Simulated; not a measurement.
# WC (Qusongite, P-6m2): phonons up a ladder of methods, part 2 of 2

Wanted: the same phonon run on WC (Qusongite, P-6m2) at several levels of theory.

DFT PBEsol, scalar-relativistic, plane waves, PAW; PAW set soft_1 (the session's first sound run).

So far, highest optical mode at the zone centre (no LO-TO term) (cm⁻¹): step 4 (phonons at this level, cutoff 420 eV, spin none, PBEsol, PAW; PAW set soft_1) 616; step 6 (LDA, PAW; PAW set soft_1, cell volume -1.5 %) 627; step 8 (PBE, PAW; PAW set soft_1, cell volume +2.3 %) 598; step 10 (PBE+D3(BJ), PAW; PAW set soft_1) 615.

**12. Phonons at this level, cutoff 500 eV, spin none**

input.yaml reads:

```yaml
crystal:
  lattice:
    - [2.9124714041, 0.0, 0.0]
    - [-1.456235702, 2.5222742237, 0.0]
    - [0.0, 0.0, 2.8368656262]
  atoms:
    - { symbol: W, position: [0.0, 0.0, 0.0] }
    - { symbol: C, position: [0.6666666667, 0.3333333333, 0.5] }
kpoints:
  mp_grid: { grid: [18, 18, 16] }
hamiltonian:
  xc: r2scan
  pseudopotentials: { kind: paw, paw: { folder: soft_1 } }
scf:
  occupations: { method: methfessel_paxton, width: 0.2 }
output:
  eigenvalues: true
phonons:
  method: dfpt
```

Started as:

```console
$ dft run input.yaml --threads 4 --pin off --max-ram 16384MiB --backend cpu --events-out ev --progress --plain --runs-dir out
```

Elapsed: 2.4 min, on 4 threads of Arm Neoverse V2, shared host; peak memory 1.7 GiB.

Patterns of degenerate modes are one choice out of their space. The modes at Γ (shares of kinetic energy by element, %):

```csv
mode,frequency (cm⁻¹),symmetry,W %,C %
1,0.0,acoustic,94,6
2,0.0,acoustic,94,6
3,0.0,acoustic,94,6
4,569.3,A2'',6,94
5,614.5,E',6,94
6,614.5,E',6,94
```

The highest optical mode at the zone centre (no LO-TO term) is 614.5 cm⁻¹, -1.8 cm⁻¹ against the base run, at a volume +1.3 % from the base. Acoustic zeros apart, the lowest mode solved is real, 569 cm⁻¹.

**13. Relaxation at the next level, cutoff 420 eV, spin spin-orbit**

PBE is the common GGA; it tends to give cells a little large. Spin-orbit coupling is switched on, since it can soften modes where heavy elements set the states near the gap or the Fermi level. The cell is relaxed at this level first, starting from the base cell; the level goes from PBEsol, PAW; PAW set soft_1 to PBE+SOC, PAW; PAW set soft_1. More than one thing changes, so a shift can't be laid on one alone.

This step: DFT PBE, spin-orbit coupling, plane waves, PAW; PAW set soft_1.

input.yaml reads:

```yaml
crystal:
  lattice:
    - [2.8985956679, 0.0, 0.0]
    - [-1.4492978339, 2.5102574837, 0.0]
    - [0.0, 0.0, 2.8280965508]
  atoms:
    - { symbol: W, position: [0.0, 0.0, 0.0] }
    - { symbol: C, position: [0.6666666667, 0.3333333333, 0.5] }
kpoints:
  mp_grid: { grid: [18, 18, 16] }
hamiltonian:
  xc: pbe
  pseudopotentials: { kind: paw_fr, paw: { folder: soft_1 } }
scf:
  occupations: { method: methfessel_paxton, width: 0.2 }
output:
  forces: true
  stress: true
  eigenvalues: true
magnetization:
  noncollinear: true
  spin_orbit: true
relax:
  adjacent_minimum: "off"
  f_tol: 0.001
  max_steps: 60
  cell: { stress_tol: 0.01 }
```

Run time: 70 s. Hardware: 4 threads; peak memory 0.69 GiB; 4.5 min of CPU time.

The volume is 10.52 Å³/atom, +2.2 % against the base level.

**14. Phonons at this level, cutoff 420 eV, spin spin-orbit**

input.yaml, the sections that differ from step 13:

```yaml
crystal:
  lattice:
    - [2.9212668804, 0.0, 0.0]
    - [-1.4606334402, 2.5298913297, 0.0]
    - [0.0, 0.0, 2.8469144742]
  atoms:
    - { symbol: W, position: [0.0, 0.0, 0.0] }
    - { symbol: C, position: [0.6666666667, 0.3333333333, 0.5] }
output:
  eigenvalues: true
phonons:
  method: dfpt
# kpoints, hamiltonian, scf, magnetization: as in step 13
# relax: removed
```

Run time: 1.8 min. Hardware: 4 threads; peak memory 2.6 GiB; 6.6 min of CPU time.

The highest optical mode at the zone centre (no LO-TO term) is 600.1 cm⁻¹, -16.2 cm⁻¹ against the base run, at a volume +2.2 % from the base. Acoustic zeros apart, the lowest mode solved is real, 568 cm⁻¹.

**15. Side by side**

Times are for 4 threads of Arm Neoverse V2, shared host. The series side by side:

```csv
no.,level,highest optical mode at the zone centre (no LO-TO term) (cm⁻¹),volume per atom (Å³),lowest optical zone-centre mode (cm⁻¹),time,memory (GiB)
1,"PBEsol, PAW; PAW set soft_1",616.3,10.29,592.2,23 s,0.88
2,"LDA, PAW; PAW set soft_1",626.6,10.13,601.3,21 s,0.86
3,"PBE, PAW; PAW set soft_1",597.6,10.53,567.2,25 s,0.89
4,"PBE+D3(BJ), PAW; PAW set soft_1",615.4,10.33,591.4,23 s,0.88
5,"r2SCAN, PAW; PAW set soft_1",614.5,10.42,569.3,2.4 min,1.7
6,"PBE+SOC, PAW; PAW set soft_1",600.1,10.52,567.5,1.8 min,2.6
```

**16. The ladder**

All rungs together, with their cost.

Cost is the CPU time of the rung's last relaxation and its phonon run. Ladder, by row:

```csv
level,volume (Å³/atom),gap on mesh (eV),highest optical mode at Γ (cm⁻¹),"lowest solved mode, acoustic zeros apart (cm⁻¹)",highest frequency (cm⁻¹),zero-point energy (eV/cell),mean ε∞,core-minutes
"PBEsol, PAW; PAW set soft_1",10.29,0,616.3,592.2,–,–,–,1.9
"LDA, PAW; PAW set soft_1",10.13,0,626.6,601.3,–,–,–,2.4
"PBE, PAW; PAW set soft_1",10.53,0,597.6,567.2,–,–,–,2.6
"PBE+D3(BJ), PAW; PAW set soft_1",10.33,0,615.4,591.4,–,–,–,2.2
"r2SCAN, PAW; PAW set soft_1",10.42,0,614.5,569.3,–,–,–,10.8
"PBE+SOC, PAW; PAW set soft_1",10.52,0,600.1,567.5,–,–,–,11.1
```

**17. Results**

```json
{
  "highest optical mode at the zone centre (no LO-TO term), PBEsol, PAW; PAW set soft_1": "616 cm⁻¹",
  "highest optical mode at the zone centre (no LO-TO term), LDA, PAW; PAW set soft_1": "627 cm⁻¹",
  "highest optical mode at the zone centre (no LO-TO term), PBE, PAW; PAW set soft_1": "598 cm⁻¹",
  "highest optical mode at the zone centre (no LO-TO term), PBE+D3(BJ), PAW; PAW set soft_1": "615 cm⁻¹",
  "highest optical mode at the zone centre (no LO-TO term), r2SCAN, PAW; PAW set soft_1": "615 cm⁻¹",
  "highest optical mode at the zone centre (no LO-TO term), PBE+SOC, PAW; PAW set soft_1": "600 cm⁻¹"
}
```

**Reading.** By the CPU time of the phonon run, the cheapest rung within 2 % of the dearest one (r2SCAN, PAW; PAW set soft_1, 615 cm⁻¹) in this frequency is LDA, PAW; PAW set soft_1 (627 cm⁻¹). Cost alone does not say which rung is right; that takes a measurement or a higher method. Across the rungs the highest optical mode at the zone centre (no LO-TO term) spans 598 cm⁻¹ (PBE, PAW; PAW set soft_1) to 627 cm⁻¹ (LDA, PAW; PAW set soft_1), a spread of 4.7 % of the base value, while the cell spans 10.13 (LDA, PAW; PAW set soft_1) to 10.53 Å³/atom (PBE, PAW; PAW set soft_1). Rung by rung, a larger cell goes with a softer mode, which suggests that volume drives much of the spread. The phonon runs cost from 79 s (LDA, PAW; PAW set soft_1) to 9.3 min (r2SCAN, PAW; PAW set soft_1) of CPU time. The lowest optical mode at Γ spans 567 cm⁻¹ (PBE, PAW; PAW set soft_1) to 601 cm⁻¹ (LDA, PAW; PAW set soft_1). With no gap, or one that is small against the smearing, the frequencies hang on the k mesh and the smearing, most of all near Kohn anomalies. The PAW files were made for PBE and serve the other functionals too. In the phonons the program treats the change of the C6 weights of the dispersion term with coordination only in part. These are harmonic frequencies at zero temperature: anharmonic shifts, linewidths and thermal expansion are left out.

[Logs are printed without paths, hosts, clocks, repeated set-up lines and the standing remarks that a program may print on its own settings, such as how far it seeks lower states.]

[Hosts, paths, dates, database ids (printed as entryN), source tags and the programs' standing remarks are cut or masked in the printed files.]
